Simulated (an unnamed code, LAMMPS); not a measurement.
# Settings and their price: amorphous carbon (111 atoms)

Density of this cell: 2.35 g/cm³. The cell holds 111 atoms: 111 C. Cell: a = 9.804 Å, b = 9.804 Å, c = 9.804 Å, α = 90.0°, β = 90.0°, γ = 90.0°. 111 atoms (111 C) placed at random at 2.35 g/cm³, melted at 6000 K for 10 ps at fixed volume with the Tersoff potential (Tersoff, Phys. Rev. B 39, 5566 (1989)). Quenched from 6000 K to 500 K at 200 K/ps and fixed volume, held 5 ps.

Geometry: as built.

Reference run: Kohn-Sham DFT, PBE, PAW (set soft_2), plane waves (unnamed code), cutoff 420 eV, k-mesh 2×2×2, fermi-dirac smearing of 0.025 eV.

* r.m.s. force component: 1.651 eV/Å
* pressure: -22.06 GPa
* spacing of highest filled and lowest empty level: 0.0045 eV
* SCF cycles: 12
* time: 2 min on 4 threads of Arm Neoverse V2, shared host

**Question.** The same geometry is run again with each of these changes. How far do the results move, and how long does each run take?
- support functions high
- cutoff 300 eV
- support functions low
- Γ point alone
- dispersion D3(BJ)
- functional r2SCAN (500 eV)

Differences are against the plane-wave reference (Kohn-Sham DFT, PBE, PAW (set soft_2), plane waves), whose r.m.s. force component is 1.65 eV/Å. Energies are set beside the reference only for runs with its functional, potentials and electron count. The program adds a Pulay correction for the finite basis to its stress, so pressure follows the cutoff otherwise than in a code without one. Times are for 4 threads of Arm Neoverse V2, shared host. The reference's time includes the DOS and grids, which some other runs skip.

```tsv
run	Δ force, r.m.s. (meV/Å)	share of r.m.s. force (%)	Δ energy (meV/atom)	Δ pressure (GPa)	cycles	time	host memory (GiB)
reference	-	-	-	-	12	2 min	6.6
support functions high	0.798	0.0483	-3.51	-0.0189	21	7.1 min	4.0
cutoff 300 eV	70.1	4.25	113	0.242	12	74 s	4.2
support functions low	0.952	0.0576	-3.51	-0.0089	14	2.7 min	2.0
Γ point alone	156	9.42	1.73	0.002	12	13 s	1.2
dispersion D3(BJ)	57.1	3.46	-	-1.66	12	2 min	6.6
functional r2SCAN (500 eV)	98.1	5.94	-	-3.55	13	3.2 min	6.5
```

Among the changes of functional, dispersion, potentials or spin set against this reference, functional r2SCAN (500 eV) moves the forces most, by 98 meV/Å r.m.s. (5.9 %). Among numerical settings the force difference runs from 0.80 meV/Å (support functions high) to 156 meV/Å (Γ point alone). At 111 atoms the fastest of the runs at a preset level, support functions low, takes roughly 1.4 times the time of plane waves (whose run also made extra analyses, so the like-for-like ratio is larger), in 14 SCF cycles against 12. Differences between support functions and plane waves include what basis error the plane-wave run still has. 

[Logs are printed without paths, hosts, clocks, repeated set-up lines and the standing remarks that a program may print on its own settings, such as how far it seeks lower states.]

[Hosts, paths, dates, database ids (printed as entryN), source tags and the programs' standing remarks are cut or masked in the printed files.]
